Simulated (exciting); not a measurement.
# Core excitons at the S L₂,₃ edge of SnS, part 3 of 3

Aim: the S L₂,₃ absorption edge of SnS with the electron–hole interaction treated explicitly, and what each term of the kernel does.

exciting sodium; X-ray absorption, core-level Bethe-Salpeter equation, exchange and statically screened direct term, Tamm-Dancoff, all-electron LAPW+lo LDA.

So far. Step 5 (Independent particles): Maxima (height): 11.1 eV (0.81), 14.5 eV (0.88), 15.6 eV (0.89), 16.9 eV (0.88) and 18.1 eV (0.88); 1 lower ones aren't listed. The spectrum differs from the singlet run by 21 % r.m.s. The highest maximum lies at 15.6 eV (0.89), against 10.5 eV (1.00). Step 6 (Exchange alone): Maxima (height): 3.1 eV (0.16), 11.2 eV (0.76), 15.7 eV (0.87), 17.0 eV (0.88) and 18.2 eV (0.89). The spectrum differs from the independent-particle run by 5 % r.m.s.

## (7) Direct term alone

Level of this step: X-ray absorption, core-level Bethe-Salpeter equation, statically screened direct term alone, Tamm-Dancoff, all-electron LAPW+lo LDA (exciting).

input.xml reads:

```
<input>
  <title>SnS</title>
  <structure speciespath="." autormt="false" epslat="1.0e-5">
    <crystal>
      <basevect>0.0000000000 5.4802057604 5.4802057604</basevect>
      <basevect>5.4802057604 0.0000000000 5.4802057604</basevect>
      <basevect>5.4802057604 5.4802057604 0.0000000000</basevect>
    </crystal>
    <species speciesfile="Sn.xml" rmt="2.300">
      <atom coord="0.5000000000 0.5000000000 0.5000000000"/>
    </species>
    <species speciesfile="S.xml" rmt="2.300">
      <atom coord="0.0000000000 0.0000000000 0.0000000000"/>
    </species>
  </structure>
  <groundstate do="skip" xctype="LDA_PW" ngridk="4 4 4" rgkmax="7" gmaxvr="14" nempty="8" swidth="0.001" maxscl="100" epsengy="1e-5"/>
  <xs xstype="BSE" ngridk="4 4 4" ngridq="4 4 4" vkloff="0.097 0.273 0.493" rgkmax="7" nempty="23" gqmax="3" lmaxapwwf="5" lmaxemat="3" broad="0.01654" tevout="true">
    <energywindow intv="5.100 6.763" points="452"/>
    <screening screentype="full" nempty="41"/>
    <BSE xas="true" xasspecies="2" xasatom="1" xasedge="L23" bsetype="triplet" nstlxas="1 19"/>
    <qpointset>
      <qpoint>0 0 0</qpoint>
    </qpointset>
    <plan>
      <doonly task="bse"/>
    </plan>
  </xs>
</input>
```

Command:

```console
> OMP_NUM_THREADS=4 exciting
```

Numbers of over 12 decimals in the logs are rounded to 6 here.

The program printed:

```text
| EXCITING SODIUM started for task bse ( 445)                                  =
Info(bselauncher): Init time:    0.632754
Info(bselauncher): Setting up and diagonalizing BSE Hamiltonian.
Info(bselauncher): Using momentum transfer vectors from list :   1 to  1
Info(bselauncher): Distributing qmt-points over   1 processes.
Info(bselauncher): BSE type: triplet
Info(bselauncher): Momentum transfer list index: iqmt=  1
Info(bselauncher): Momentum transfer: vqmtl=   0.000   0.000   0.000
Info(bse): Inspecting occupations...
[...]
Info(setup_bse_block): Setting up RR part of hamiltonian
Info(setup_bse_block): Triplet spin state
Info(bse): Diagonalizing RR Hamiltonian (TDA)
Info(bse): Invoking Lapack routine ZHEEVR
      7296 eigen solutions found in the interval:
         i1=       1 i2=    7296
Info(bse): Writing excition energies and oscillator strengths to text file.
Info(makespectrum_dist): Making spectrum using formula for coupling with time reversed AR basis.
Info(makespectrum_dist): Using formalism for vanishing momentum transfer.
Info(writederived): Writing quantities derived from the macroscopic dielectric function.
Info(bselauncher): Spectrum finished for iqmt=  1
Info(bselauncher): All done for BSE type triplet
```

Elapsed: 3 min, on 4 threads of Arm Neoverse V1, shared host.

Maxima (height): 2.9 eV (0.22), 10.4 eV (1.05) and 14.1 eV (0.93). The spectrum differs from the singlet run by 5 % r.m.s. The highest maximum lies at 10.4 eV (1.05), against 10.5 eV (1.00).

## (8) Broadening

Changed against the first singlet run: half width (eV) from 0.45 to 0.11.

Changes to input.xml since step 7:

```diff
@@ -16,6 +16,6 @@
   <groundstate do="skip" xctype="LDA_PW" ngridk="4 4 4" rgkmax="7" gmaxvr="14" nempty="8" swidth="0.001" maxscl="100" epsengy="1e-5"/>
-  <xs xstype="BSE" ngridk="4 4 4" ngridq="4 4 4" vkloff="0.097 0.273 0.493" rgkmax="7" nempty="23" gqmax="3" lmaxapwwf="5" lmaxemat="3" broad="0.01654" tevout="true">
-    <energywindow intv="5.100 6.763" points="452"/>
+  <xs xstype="BSE" ngridk="4 4 4" ngridq="4 4 4" vkloff="0.097 0.273 0.493" rgkmax="7" nempty="23" gqmax="3" lmaxapwwf="5" lmaxemat="3" broad="0.00404" tevout="true">
+    <energywindow intv="5.100 6.763" points="1234"/>
     <screening screentype="full" nempty="41"/>
-    <BSE xas="true" xasspecies="2" xasatom="1" xasedge="L23" bsetype="triplet" nstlxas="1 19"/>
+    <BSE xas="true" xasspecies="2" xasatom="1" xasedge="L23" bsetype="singlet" nstlxas="1 19"/>
     <qpointset>
```

Command:

```console
> OMP_NUM_THREADS=4 exciting
```

The program printed:

```text
| EXCITING SODIUM started for task bse ( 445)                                  =
Info(bselauncher): Init time:    0.634666
Info(bselauncher): Setting up and diagonalizing BSE Hamiltonian.
Info(bselauncher): Using momentum transfer vectors from list :   1 to  1
Info(bselauncher): Distributing qmt-points over   1 processes.
Info(bselauncher): BSE type: singlet
Info(bselauncher): Momentum transfer list index: iqmt=  1
Info(bselauncher): Momentum transfer: vqmtl=   0.000   0.000   0.000
Info(bse): Inspecting occupations...
[...]
Info(setup_bse_block): Setting up RR part of hamiltonian
Info(setup_bse_block): Singlet spin state
Info(bse): Diagonalizing RR Hamiltonian (TDA)
Info(bse): Invoking Lapack routine ZHEEVR
      7296 eigen solutions found in the interval:
         i1=       1 i2=    7296
Info(bse): Writing excition energies and oscillator strengths to text file.
Info(makespectrum_dist): Making spectrum using formula for coupling with time reversed AR basis.
Info(makespectrum_dist): Using formalism for vanishing momentum transfer.
Info(writederived): Writing quantities derived from the macroscopic dielectric function.
Info(bselauncher): Spectrum finished for iqmt=  1
Info(bselauncher): All done for BSE type singlet
```

It took 3 min on 4 threads.

Against the singlet run the r.m.s. difference is 11 %. The highest maximum lies at 10.4 eV (1.23), against 10.5 eV (1.00). Only the width of each line changes; the area stays. A table step wider than the lines misses their tops.

| E (eV) | first run | this run |
| --- | --- | --- |
| -2.0 | 0.02 | 0.01 |
| -1.0 | 0.04 | 0.01 |
| 0.0 | 0.14 | 0.14 |
| 1.0 | 0.18 | 0.22 |
| 2.0 | 0.19 | 0.17 |
| 3.0 | 0.21 | 0.25 |
| 4.0 | 0.17 | 0.15 |
| 5.0 | 0.17 | 0.13 |
| 6.0 | 0.24 | 0.22 |
| 7.0 | 0.32 | 0.23 |
| 8.0 | 0.50 | 0.49 |
| 9.0 | 0.73 | 0.75 |
| 10.0 | 0.94 | 1.11 |
| 11.0 | 0.96 | 1.03 |
| 12.0 | 0.79 | 0.77 |
| 13.0 | 0.78 | 0.87 |
| 14.0 | 0.92 | 1.17 |
| 15.0 | 0.86 | 0.84 |
| 16.0 | 0.82 | 0.80 |
| 17.0 | 0.80 | 0.84 |
| 18.0 | 0.78 | 0.96 |

## (9) The levels of theory side by side

| level | curve passes 0.15 (eV) | highest maximum (eV) | its height |
| --- | --- | --- | --- |
| IP | 2.0 | 15.6 | 0.89 |
| RPA | 2.3 | 18.2 | 0.89 |
| direct only | 0.1 | 10.4 | 1.05 |
| singlet | 0.3 | 10.5 | 1.00 |

| E (eV) | IP | RPA | direct only | singlet |
| --- | --- | --- | --- | --- |
| -2.0 | 0.01 | 0.01 | 0.02 | 0.02 |
| -1.0 | 0.02 | 0.02 | 0.04 | 0.04 |
| 0.0 | 0.06 | 0.06 | 0.15 | 0.14 |
| 1.0 | 0.13 | 0.13 | 0.19 | 0.18 |
| 2.0 | 0.15 | 0.15 | 0.20 | 0.19 |
| 3.0 | 0.17 | 0.16 | 0.22 | 0.21 |
| 4.0 | 0.13 | 0.13 | 0.18 | 0.17 |
| 5.0 | 0.12 | 0.12 | 0.19 | 0.17 |
| 6.0 | 0.16 | 0.14 | 0.26 | 0.24 |
| 7.0 | 0.20 | 0.19 | 0.35 | 0.32 |
| 8.0 | 0.30 | 0.27 | 0.55 | 0.50 |
| 9.0 | 0.45 | 0.41 | 0.81 | 0.73 |
| 10.0 | 0.63 | 0.57 | 1.01 | 0.94 |
| 11.0 | 0.81 | 0.75 | 0.99 | 0.96 |
| 12.0 | 0.72 | 0.69 | 0.80 | 0.79 |
| 13.0 | 0.67 | 0.64 | 0.80 | 0.78 |
| 14.0 | 0.80 | 0.76 | 0.92 | 0.92 |
| 15.0 | 0.87 | 0.84 | 0.84 | 0.86 |
| 16.0 | 0.87 | 0.86 | 0.79 | 0.82 |
| 17.0 | 0.88 | 0.88 | 0.77 | 0.80 |
| 18.0 | 0.87 | 0.88 | 0.74 | 0.78 |

## (10) What came out

| Quantity | Value |
| --- | --- |
| absorber and edge | S L₂,₃, atom 2 |
| surroundings | 6 Sn at 2.90 Å (octahedral, site symmetry m-3m) |
| first bright state | -0.17 eV from the Kohn–Sham onset, on this mesh |
| highest maximum | 10.5 eV |
| cost of the BSE run | 14 min on 4 MPI ranks of Arm Neoverse V1, shared host; the last task ran on as many threads |

What this shows: Is a core exciton bound? Undecided on this mesh: the first bright state (over 5 % of the brightest) lies at -0.17 eV from the Kohn–Sham onset. Changing the half width (eV) from 0.45 to 0.11 alters the spectrum by 11 % r.m.s. Exchange alone changes the independent-particle spectrum by 5 % r.m.s. Leaving exchange out of the full kernel changes the spectrum by 5 % r.m.s. With 64 k points the binding energies are rough, and fine structure above the first lines is partly noise of the mesh. The kernel cutoff is low for a compact core orbital, so the effect of exchange is a lower bound. The zero comes from the shifted mesh, which comes near the band minimum without meeting it. The conduction states carry no spin here, so the exchange coupling to the spinor core hole is only partly held. The Kohn–Sham onset, 151 eV, is no photon energy (tabulated edge of the element: 162.5 eV): the scale needs a rigid shift. Bands and screening come from semilocal DFT, whose small gap overscreens. Vibrations and energy-dependent lifetimes are left out. The structure is a published determination, not relaxed.

[Banner, clock and machine lines of the logs are left out without a mark of their own.]

[Logs are printed without paths, hosts, clocks, repeated set-up lines and the standing remarks that a program may print on its own settings, such as how far it seeks lower states.]

[Hosts, paths, dates, database ids (printed as entryN), source tags and the programs' standing remarks are cut or masked in the printed files.]
